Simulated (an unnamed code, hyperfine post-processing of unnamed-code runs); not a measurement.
# A contact shift by hand: 7Li in LiCoPO4

A spin-polarised calculation (DFT, PBEsol+U, plane-wave PAW, default files (PAW set soft_2), collinear spin, scalar-relativistic; the unnamed code) with all Co moments parallel (S = 1.5 each) puts a spin density ρ↑ − ρ↓ of 0.005534 e/Å³, counted along the moments, at one Li nucleus (4 Co through links of 104° (2) and 125° (2)). Take g = 2, spin-only moments and Θ = 0 K (a pure Curie law); γ/2π of 7Li is 16.5483 MHz/T.

**Task.** Find the contact field, the hyperfine constant and the contact shift at 320 K and 360 K, supposing that the crystal is a paramagnet with these local moments at both.

1. A spin density ρ_s carries a moment density μB ρ_s, and the contact field is B_c = (2μ₀/3) μB ρ_s. For 1 e/Å³ that is 7.769 T, so B_c = 0.04299 T.

2. With H = A S·I summed over the ions, A = γB_c/(2πS) = 16.5483 × 0.04299 / 1.5 = 0.474 MHz.

3. In a field B0 the paramagnet reaches only a fraction of saturation, M/M_sat = g μB (S + 1) B0 / [3 k_B (T − Θ)]. At 320 K this is 3.4985e-03 per tesla, or 4.09 % at 11.7 T.

4. The shift is that fraction of B_c over B0, so B0 drops out: δ = 0.04299 × 3.4985e-03 × 10⁶ = 150 ppm at 320 K.

5. At 360 K it scales by (320 − Θ)/(360 − Θ) = 0.889, to 134 ppm.

6. The sign says that the spin at the nucleus is parallel to the Co moments, as where half-filled orbitals delocalise onto the site. Over this level and the 2 others of the session's ladder with the same moment and an open gap (any hybrids aside), the field runs from 0.0430 to 0.0577 T. Spin flips in this cell gave a rough Θ of -50 K, not relied on, which would scale the first shift by 0.86. Orbital and pseudocontact parts are not included.

Measured cost: 78 s on 4 threads of Intel Xeon 6975P-C (Granite Rapids), shared host (unnamed code, SCF and fields at the nuclei, PBEsol+U, spin-polarised, LiCoPO4, 28 atoms, k-mesh 3×4×3, cutoff 420 eV).

[Hosts, paths, dates, database ids (printed as entryN), source tags and the programs' standing remarks are cut or masked in the printed files.]
